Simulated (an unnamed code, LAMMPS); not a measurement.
# Settings and their price: liquid (Cs,Li)Cl at 1400 K (68 atoms)

Density of this cell: 2.29 g/cm³. The cell holds 68 atoms: 22 Cs, 12 Li and 34 Cl. Its edges and angles: a = 14.507 Å, b = 14.507 Å, c = 14.507 Å, α = 90.0°, β = 90.0°, γ = 90.0°. 68 atoms (22 Cs, 12 Li, 34 Cl) placed at random at 2.29 g/cm³, melted at 1800 K for 10 ps at fixed volume with the Lennard-Jones and Coulomb ion parameters for SPC/E (Joung and Cheatham, J. Phys. Chem. B 112, 9020 (2008)), full charges. Snapshot at the end of a hold of 20 ps at 1400 K and fixed volume.

Geometry: as built.

Reference run: Kohn-Sham DFT, PBE, PAW (set soft_2), plane waves (unnamed code), cutoff 420 eV, Γ point, fermi-dirac smearing of 0.121 eV.

| Quantity | Value |
| --- | --- |
| r.m.s. force component | 0.566 eV/Å |
| pressure | 1.033 GPa |
| gap (highest filled to lowest empty level) | 3.127 eV |
| SCF cycles | 7 |
| time | 9.5 s on 8 threads of Intel Xeon Platinum 8559C (Emerald Rapids), shared host |

Q: Estimate how much each variant changes the results, and its time and memory.
- norm-conserving potentials (1034 eV)
- support functions low
- r2SCAN+rVV10 (500 eV)
- charge +1 (smearing 0.025 eV, spin polarised)
- spin polarised
- cutoff 500 eV
- repeat of the reference

Each row is set against the plane-wave reference (Kohn-Sham DFT, PBE, PAW (set soft_2), plane waves; r.m.s. force component 0.566 eV/Å). Energies are set beside the reference only for runs with its functional, potentials and electron count. The program adds a Pulay correction for the finite basis to its stress, so pressure follows the cutoff otherwise than in a code without one. Times are for 8 threads of Intel Xeon Platinum 8559C (Emerald Rapids), shared host. The reference's time includes ELF and grids, which some other runs skip.

```
                                          run  Δ force, r.m.s. (meV/Å)  share of r.m.s. force (%)  Δ energy (meV/atom)  Δ pressure (GPa)  Δ gap (eV)  cycles   time  host memory (GiB)
                                    reference                        -                          -                    -                 -           -       7  9.5 s                3.2
         norm-conserving potentials (1034 eV)                    0.513                     0.0906                    -           -0.0025     -3.0e-4      11   36 s                9.7
                        support functions low                    0.445                     0.0786               -0.321            0.0067      -0.001      15   50 s                3.3
                        r2SCAN+rVV10 (500 eV)                     41.6                       7.36                    -            -0.453       0.474       8   96 s                9.4
charge +1 (smearing 0.025 eV, spin polarised)                     41.0                       7.25                    -                 -           -      36   31 s                5.3
                             spin polarised §                    0.009                     0.0016                    0                 0           0      12   13 s                4.9
                                cutoff 500 eV                     0.02                     0.0036              -0.0589           -1.0e-4      1.0e-4       7   11 s                3.9
                      repeat of the reference                        0                     1.0e-4                    0                 0           0       7  8.5 s                3.2
```

§ No starting moments were typed, so this run doesn't test for magnetism.

Among the changes of functional, dispersion, potentials or spin set against this reference that can be judged, r2SCAN+rVV10 (500 eV) moves the forces most, by 42 meV/Å r.m.s. (7.4 %). Left aside, for changing more than the model or being in doubt: spin polarised (0.009 meV/Å). Among numerical settings the force difference runs from 0.02 meV/Å (cutoff 500 eV) to 0.45 meV/Å (support functions low). At 68 atoms the run with support functions low takes roughly 5.2 times the time of plane waves (whose run also made extra analyses, so the like-for-like ratio is larger), in 15 SCF cycles against 7. Differences between support functions and plane waves include what basis error the plane-wave run still has. 

[Logs are printed without paths, hosts, clocks, repeated set-up lines and the standing remarks that a program may print on its own settings, such as how far it seeks lower states.]

[Hosts, paths, dates, database ids (printed as entryN), source tags and the programs' standing remarks are cut or masked in the printed files.]
